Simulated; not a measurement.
# Band gap of Sn2SbS2I3 (Cmcm) from density functionals to GW

Wanted: a ladder of band gaps for Sn2SbS2I3 (Cmcm), from density functionals to G0W0.

Method: density functionals, hybrids and G0W0, plane waves, PAW.

**1. The starting structure**

Symmetry: Cmcm, No. 63, orthorhombic system. Conventional cell: a = 4.349 Å, b = 14.465 Å, c = 16.048 Å, α = 90.00°, β = 90.00°, γ = 90.00°. Nearest to Sn lie 3 S at 2.62 to 2.78 Å and 2 I at 3.42 Å. Nearest to Sb lie 2 S at 2.81 Å and 6 I at 3.03 to 3.49 Å. S has 3 Sn at 2.62 to 2.78 Å and 1 Sb at 2.81 Å nearest. I has 2 Sn at 3.42 Å and 2 Sb at 3.49 Å nearest. Nearest to I lie 2 Sb at 3.03 Å. Farther neighbours and most contacts between anions are not listed.

The cell and positions are those that the Materials Project relaxed with its own functionals (PBE, PBE+U or r2SCAN), kept fixed. Spin-orbit coupling is left out unless a step names it. The default PAW set here is soft_2. Its files were made with PBE.

**2. LDA on the 6×6×2 mesh**

Levels along a band path and on the mesh show where this functional puts the band edges.

This step: DFT, LDA, plane waves, PAW.

input.yaml

```yaml
crystal:
  lattice:
    - [2.174357, -7.232554, 0.0]
    - [2.174357, 7.232554, 0.0]
    - [0.0, 0.0, 16.047896]
  atoms:
    - { symbol: Sn, position: [0.866762, 0.133238, 0.479299] }
    - { symbol: Sn, position: [0.133238, 0.866762, 0.979299] }
    - { symbol: Sn, position: [0.133238, 0.866762, 0.520701] }
    - { symbol: Sn, position: [0.866762, 0.133238, 0.020701] }
    - { symbol: Sb, position: [0.795872, 0.204128, 0.75] }
    - { symbol: Sb, position: [0.204128, 0.795872, 0.25] }
    - { symbol: S, position: [0.271246, 0.728754, 0.085388] }
    - { symbol: S, position: [0.271246, 0.728754, 0.414612] }
    - { symbol: S, position: [0.728754, 0.271246, 0.585388] }
    - { symbol: S, position: [0.728754, 0.271246, 0.914612] }
    - { symbol: I, position: [0.567315, 0.432685, 0.132419] }
    - { symbol: I, position: [0.432685, 0.567315, 0.632419] }
    - { symbol: I, position: [0.850178, 0.149822, 0.25] }
    - { symbol: I, position: [0.432685, 0.567315, 0.867581] }
    - { symbol: I, position: [0.567315, 0.432685, 0.367581] }
    - { symbol: I, position: [0.149822, 0.850178, 0.75] }
kpoints:
  mp_grid: { grid: [6, 6, 2] }
  band_path:
    path:
      - [[0.0, 0.0, 0.0], [-0.5, 0.5, 0.0], [-0.27259531, 0.72740469, 0.0]]
      - [[0.27259531, 0.27259531, 0.0], [0.0, 0.0, 0.0], [0.0, 0.0, 0.5], [0.27259531, 0.27259531, 0.5]]
      - [[-0.27259531, 0.72740469, 0.5], [-0.5, 0.5, 0.5], [-0.5, 0.5, 0.0]]
      - [[0.0, 0.0, 0.0], [0.0, 0.5, 0.0], [0.0, 0.5, 0.5], [0.0, 0.0, 0.5], [-0.5, 0.5, 0.5]]
    npoints: 10
hamiltonian:
  xc: lda
scf:
  occupations: { method: fermi_dirac, width: 0.02 }
  n_extra_bands: 9
output:
  eigenvalues: true
```

Command:

```
dft run input.yaml --threads 16 --pin off --max-ram 82944MiB --backend cuda --events-out ev --progress --plain --runs-dir out --devices 1 --max-vram 78GiB
```

Numbers of over 12 decimals in the logs are rounded to 6 here.

What it wrote:

```text
scf.n_extra_bands = 9 over 106 filled bands (N_el = 212.0): the run solves 115 bands
GPUs: using 1 of 1 available (devices: 1).
Engine: dft, aarch64-unknown-linux-gnu
Pseudopotentials: kind: paw
Pseudopotential: Sn, paw, valence charge 14, recommended cutoff 420 eV (normal), Sn.paw
Pseudopotential: Sb, paw, valence charge 15, recommended cutoff 420 eV (normal), Sb.paw
Pseudopotential: S, paw, valence charge 6, recommended cutoff 420 eV (normal), S.paw
Pseudopotential: I, paw, valence charge 17, recommended cutoff 420 eV (normal), I.paw
Functional definition: SPW92
  exchange = slater_x
  correlation = pw_c
concurrent solve slots: 13 of 16 are kept, ahead of what memory takes: no pass of the eigensolver takes more rounds on 13
device memory: the entry about to start is reckoned to put 18.0 GiB on a device that reports 118.7 GiB free (of which the cap on the GPU budget leaves the run 78.0 GiB)
GPU FFT provider: cuFFT
GPU libraries: cuBLAS 13.8.1, cuFFT 12.4.0, cuSOLVER 12.3.2
GPU matrix products: emulated (plane waves: as basis.precision tells), large ones in fixed point in workspaces of 1.00 GiB
Crystal: 16 atoms, lattice volume = 504.743 Å³
Basis set: ecut = 420 eV, 9907 PW (Γ)
Bands: 115, of which v1, the nominal top of the filled ones, is band 106 counted from 1 (105 counted from 0)
Symmetry: 8 space group operations
Space group: Cmcm (ITA 63), of the structure as read, at distance tolerance 8.0e-5 Å
k-points: 26 of 72
Non-local potential: Sn, projectors of the file, l = 0: 2, l = 1: 2, l = 2: 2, l = 3: 2
Non-local potential: Sb, projectors of the file, l = 0: 2, l = 1: 2, l = 2: 2, l = 3: 2
Non-local potential: S, projectors of the file, l = 0: 2, l = 1: 2, l = 2: 2
Non-local potential: I, projectors of the file, l = 0: 2, l = 1: 2, l = 2: 2, l = 3: 2
PAW form: soft (Blöchl's): semilocal exchange-correlation on the pseudo side does not see the compensation charge
PAW frozen core: Sn, regenerated for the run's functional, and the local potential with it (the file was generated under x = pbe(κ = 0.804, μ = 0.219515), c = pbe(β = 0.066725))
PAW frozen core: Sb, regenerated for the run's functional, and the local potential with it (the file was generated under x = pbe(κ = 0.804, μ = 0.219515), c = pbe(β = 0.066725))
PAW frozen core: S, regenerated for the run's functional, and the local potential with it (the file was generated under x = pbe(κ = 0.804, μ = 0.219515), c = pbe(β = 0.066725))
PAW frozen core: I, regenerated for the run's functional, and the local potential with it (the file was generated under x = pbe(κ = 0.804, μ = 0.219515), c = pbe(β = 0.066725))
PAW one-centre angular grid: Sn, 590 points (default); XC on 64 Gauss nodes
PAW one-centre angular grid: Sb, 590 points (default); XC on 64 Gauss nodes
PAW one-centre angular grid: S, 110 points (default); XC on 64 Gauss nodes
PAW one-centre angular grid: I, 590 points (default); XC on 64 Gauss nodes
Initial density: superposition of atomic densities (neutral atoms: chi_scale 0, normalization atom), corrected by the library's trained network
Initial wavefunctions: pseudopotential atomic-orbital guess
GPU buffer pool allocated for 314928 grid points (all kernels)
GPU transforms: local potential and band sums: pruned to the plane-wave sphere, on 54×54×108
Functional: x = slater, c = lda
SCF iter   1: F=—  HF=-83808.429937 eV  |F-HF|=—  |Δ(HF+E_count)|=         —  Δρ=5.43e-3  dr2=1.40e-1  ethr=1.77e-3  ⟨swp⟩=6.9  Hψ=12673  notcnv=0
preconditioner: auto → Resta (q_TF=auto, 2.361 Å⁻¹)  ε∞=6.1  [insulator: Δε(μ)=0.549 eV  Ē_g=7.026 eV  σ=0.020 eV  W_gap=1.00  n_scr=116 (ndim 8)  ℏωp=15.9 eV  f_vac=0.019  D(μ)=0.00/eV (n_scr^D=0)  ε∞_Penn≈6.1]
SCF iter   2: F=—  HF=-83808.386577 eV  |F-HF|=—  |Δ(HF+E_count)|=   4.34e-2  Δρ=2.83e-3  dr2=2.79e-2  ethr=6.58e-5  ⟨swp⟩=2.4  Hψ=5812  notcnv=0  defer=98
SCF iter   3: F=—  HF=-83808.379058 eV  |F-HF|=—  |Δ(HF+E_count)|=   7.52e-3  Δρ=5.70e-4  dr2=2.55e-3  ethr=1.32e-5  ⟨swp⟩=2.0  Hψ=5004  notcnv=0  defer=98
SCF iter   4: F=—  HF=-83808.378924 eV  |F-HF|=—  |Δ(HF+E_count)|=   1.34e-4  Δρ=1.75e-4  dr2=2.10e-4  ethr=1.21e-6  ⟨swp⟩=2.0  Hψ=3904  notcnv=0  defer=98
SCF iter   5: F=—  HF=-83808.377702 eV  |F-HF|=—  |Δ(HF+E_count)|=   1.22e-3  Δρ=3.55e-5  dr2=1.02e-5  ethr=9.89e-8  ⟨swp⟩=2.0  Hψ=4376  notcnv=0  defer=98
SCF iter   6: F=—  HF=-83808.379336 eV  |F-HF|=—  |Δ(HF+E_count)|=   1.63e-3  Δρ=1.15e-5  dr2=1.10e-6  ethr=4.83e-9  ⟨swp⟩=2.0  Hψ=4868  notcnv=0  defer=98
SCF iter   7: F=—  HF=-83808.379336 eV  |F-HF|=—  |Δ(HF+E_count)|=   1.14e-7  Δρ=4.19e-6  dr2=1.56e-7  ethr=5.18e-10  ⟨swp⟩=2.0  Hψ=4868  notcnv=0  defer=98
SCF iter   8: F=-83808.379336 eV  HF=-83808.379336 eV  |F-HF|=3.23e-9  |Δ(HF+E_count)|=   1.53e-8  Δρ=1.15e-6  dr2=1.38e-8  ethr=4.72e-11  ⟨swp⟩=9.1  Hψ=11684  notcnv=0
SCF 1 converged in 8 iterations: F = -83808.379336 eV  dr2 = 1.38e-8
[...]
concurrent solve slots: 15 of 16 are kept, ahead of what memory takes: no pass of the eigensolver takes more rounds on 15
device memory: the entry about to start is reckoned to put 16.5 GiB on a device that reports 118.7 GiB free (of which the cap on the GPU budget leaves the run 78.0 GiB)
NSCF: frozen V_eff on 114 k-points
SCF converged after 8 iterations
Free energy (F): -83808.379336 eV
Harris-Foulkes:  -83808.379336 eV  (|F-HF|=3.23e-9)
Internal energy: -83808.379336 eV  (E = F + TS)
E sigma→0 (E₀):  -83808.379336 eV
Entropy (-TS):   -0.000000 eV (-0.000 meV/atom)
Fermi energy:    6.871781 eV
--- Per-component energies (eV) ---
  E_band       = -3152.749429
  E_kinetic    = 2716.088617
  E_local      = -19658.674135  (includes V_loc(G=0)·N_el)
  E_nonlocal   = 215.834646
  E_hartree    = 10097.726093
  E_xc         = -2938.464304
  E_vxc        = -1707.593288  (∫ρ·V_xc dr)
  E_paw        = -55045.367910  (= ΣΔE_a)
  E_vpaw       = -4913.860921  (= ΣTr[D̂ρ^β])
  E_aug_tail   = 0.000319  (compensation charges beyond the density's cutoff)
  E_ewald      = -19203.639984
  E_core_change = 8.117320  (= ΣΔE_core)
  E_smearing   = -0.000000  (= −TS)
  E_closure    = -0.000000  (closes the sum)
  Σ components = -83808.379336   (vs F -83808.379336, Δ=0.00e0)
--- Band table (eV; the first three rows and the last of 26) ---
  k-point 0: bands = [... 102 lower, 6.0010, 6.1514, 6.3617, 6.4076, 7.4432, 7.8876, 7.9443, 8.0061, ... 5 higher]
  k-point 1: bands = [... 102 lower, 5.9213, 5.9213, 6.4048, 6.4048, 7.7457, 7.7457, 7.9712, 7.9712, ... 5 higher]
  k-point 2: bands = [... 102 lower, 5.8507, 6.3059, 6.3757, 6.4569, 7.5802, 7.7546, 7.9826, 8.2003, ... 5 higher]
  k-point 25: bands = [... 102 lower, 6.0843, 6.0843, 6.4483, 6.4483, 7.2951, 7.2951, 7.7179, 7.7179, ... 5 higher]
```

Elapsed: 5.9 s, on 1 × NVIDIA GB200 (shared by 2 runs) with 16 threads of Arm Neoverse V2, shared host; peak memory 1.3 GiB.

Reading the cycles: dr2 is the Hartree energy of the density residual (eV), the measure of convergence; HF is the Harris–Foulkes estimate of the energy, which meets the free energy F at convergence.

This step gave:

```yaml
filled_bands: 106
gap: 0.5614 eV
valence_top_at: k = (-0.450, 0.450, 0.000)
conduction_bottom_at: Y
least_direct_gap: 0.5615 eV
```

Over mesh and path the gap is 0.561 eV, from k = (-0.450, 0.450, 0.000) to k = (-0.500, 0.500, 0.000), and equal within 1 meV to the least direct gap at k = (-0.500, 0.500, 0.000).

**3. LDA+SOC on the 6×6×2 mesh**

This run has two-component orbitals with spin-orbit coupling.

This step: DFT, LDA with spin-orbit coupling, plane waves, PAW.

input.yaml, the sections that differ from step 2:

```yaml
kpoints:
  mp_grid: { grid: [6, 6, 2] }
  band_path:
    path:
      - [0.0, 0.0, 0.0]
      - [-0.5, 0.5, 0.0]
      - [-0.27259531, 0.72740469, 0.0]
      - [0.27259531, 0.27259531, 0.0]
      - [0.0, 0.0, 0.5]
      - [0.27259531, 0.27259531, 0.5]
      - [-0.27259531, 0.72740469, 0.5]
      - [-0.5, 0.5, 0.5]
      - [-0.45, 0.45, 0.0]
    npoints: 1
scf:
  occupations: { method: fermi_dirac, width: 0.02 }
  n_extra_bands: 18
magnetization:
  noncollinear: true
  spin_orbit: true
# crystal, hamiltonian, output: as in step 2
```

What it wrote:

```text
[...]
GPUs: using 1 of 1 available (devices: 1).
[...]
non-collinear run that drives no moment, with spin-orbit: no starting moment large enough to seed its density (crystal.atoms[].spin), no starting occupations that ask for one, no magnetisation constraint and no magnetic field, so the semilocal B_xc is pinned to zero
[...]
Crystal: 16 atoms, lattice volume = 504.743 Å³
Basis set: ecut = 420 eV, 9907 PW (Γ)
Bands: 230, of which v1, the nominal top of the filled ones, is band 212 counted from 1 (211 counted from 0)
Symmetry: 8 space group operations + 8 with time reversal
[...]
k-points: 26 of 72
Projection manifold: j_resolved (fully-relativistic pseudo-atomic orbitals)
[...]
SCF iter   1: F=—  HF=-83845.633635 eV  |F-HF|=—  |Δ(HF+E_count)|=         —  Δρ=3.53e-2  dr2=3.13e1  dr2_m=0.00e0 (ungated)  ethr=3.10e-3  |M|=0.00e0 ∫|m|=0.00e0 μB  |m|>n=0.0e0 m-floor=0.0e0 τ_xc=0.0e0  β_m=0.30  ⟨swp⟩=6.2  Hψ=15105  notcnv=0  defer=4
[...]
spin=Noncollinear: Resta preconditioning applied to the charge; magnetization (m_x, m_y, m_z) channels mix plain (no charge-response kernel on spin).
SCF iter   2: F=—  HF=-83841.165962 eV  |F-HF|=—  |Δ(HF+E_count)|=    4.47e0  Δρ=2.06e-2  dr2=1.03e1  dr2_m=0.00e0 (ungated)  ethr=3.10e-3  |M|=0.00e0 ∫|m|=0.00e0 μB  |m|>n=0.0e0 m-floor=0.0e0 τ_xc=0.0e0  β_m=0.49  ⟨swp⟩=3.0  Hψ=4163  notcnv=0  defer=316
[...]
SCF 1 converged in 10 iterations: F = -83838.720736 eV  dr2 = 3.59e-8
[...]
SCF converged after 10 iterations
[...]
```

Elapsed: 15 s, on 1 × NVIDIA GB200 (shared by 2 runs) with 16 threads; peak memory 2.2 GiB; 2 min of CPU time.

Numbers from this step:

- gap: 0.4471 eV
- valence top at: Y
- conduction bottom at: Y
- least direct gap: 0.4471 eV

Over mesh and listed points the gap is 0.447 eV, direct, at k = (-0.500, 0.500, 0.000). LDA+SOC against LDA: 0.447 − 0.561 = −0.114 eV. Mesh, set of files and cutoff are the same, but the valence top lies at another k point, so this need not be the shift of one pair of states. The spin-orbit run sees mesh and listed points alone, so its gap is an upper bound: the coupling can move an edge off these points, and the change over the zone, its sign included where it is small, is not known.

**4. HSE06 on the 4×4×2 mesh**

HSE06 mixes in a quarter of exact exchange at short range.

This step: DFT, HSE06, plane waves, PAW.

Edit input.yaml of step 3 so:

```diff
@@ -23,3 +23,3 @@
 kpoints:
-  mp_grid: { grid: [6, 6, 2] }
+  mp_grid: { grid: [4, 4, 2] }
   band_path:
@@ -37,9 +37,6 @@
 hamiltonian:
-  xc: lda
+  xc: hse06
 scf:
-  occupations: { method: fermi_dirac, width: 0.02 }
-  n_extra_bands: 18
-magnetization:
-  noncollinear: true
-  spin_orbit: true
+  occupations: { method: fixed }
+  n_extra_bands: 9
 output:
```

What it wrote:

```text
[...]
GPUs: using 1 of 1 available (devices: 1).
[...]
davidson cushion auto → on  (no smearing: the cushion is to keep the highest requested band from converging to the state above it; pin scf.eigensolver.cushion to override)
[...]
Crystal: 16 atoms, lattice volume = 504.743 Å³
Basis set: ecut = 420 eV, 9907 PW (Γ)
Bands: 115, of which v1, the nominal top of the filled ones, is band 106 counted from 1 (105 counted from 0)
Symmetry: 8 space group operations
[...]
k-points: 14 of 32
[...]
SCF 1 stopped early in 6 iterations: F = -85756.968635 eV  dr2 = 1.03e-5
[...]
hybrid outer 1: dexx = +5.915e-2 eV, tail = 5.40e-4 eV
[...]
SCF 3 converged in 6 iterations: F = -85811.406552 eV  dr2 = 1.23e-8
hybrid outer 2: dexx = +1.432e-5 eV, tail = 3.92e-7 eV, Δε = 3.70e-3 eV (about 1.43e-4 eV left of the loop's levels)
[...]
Σ components = -85811.406548   (vs F -85811.406548, Δ=0.00e0)
--- Band table (eV; the first three rows and the last of 14) ---
[...]
```

It took 51 s on 1 × NVIDIA GB200 (shared by 2 runs) with 16 threads; peak memory 3.8 GiB.

This step gave:

* gap: 1.148 eV
* valence top at: Y
* conduction bottom at: Y
* least direct gap: 1.148 eV
* exact-exchange fraction: 0.25

Over mesh and listed points the gap is 1.148 eV, direct, at k = (-0.500, 0.500, 0.000). HSE06 against LDA: 1.148 − 0.561 = +0.587 eV. The runs also differ in mesh (6×6×2 and 4×4×2), and the valence top lies at another k point, so how much of this comes from the functional alone is not known.

(Continued in part 2 of 2.)

[Paths, hosts, dates, memory and timing lines, banners, echoed tables and standing remarks are left out of the program output.]

[Logs are printed without paths, hosts, clocks, repeated set-up lines and the standing remarks that a program may print on its own settings, such as how far it seeks lower states.]

[Runs of the session that timed out or met a known fault of the program may be left out.]

[Cells called generated may have been cut or substituted from an entry of the Crystallography Open Database or the Materials Project.]

[Hosts, paths, dates, database ids (printed as entryN), source tags and the programs' standing remarks are cut or masked in the printed files.]

[Where an RPA ε∞ is given, it is that of the G0W0 mesh and is not shown converged in it. Names of k-points follow the symmetry that the program found, which can be lower than the space group named. Band edges on a path are those of the sampled points; other points can move an edge, and change direct to indirect where valleys lie close.]

[Hybrid gaps are those of their k-mesh and are not shown converged in it.]
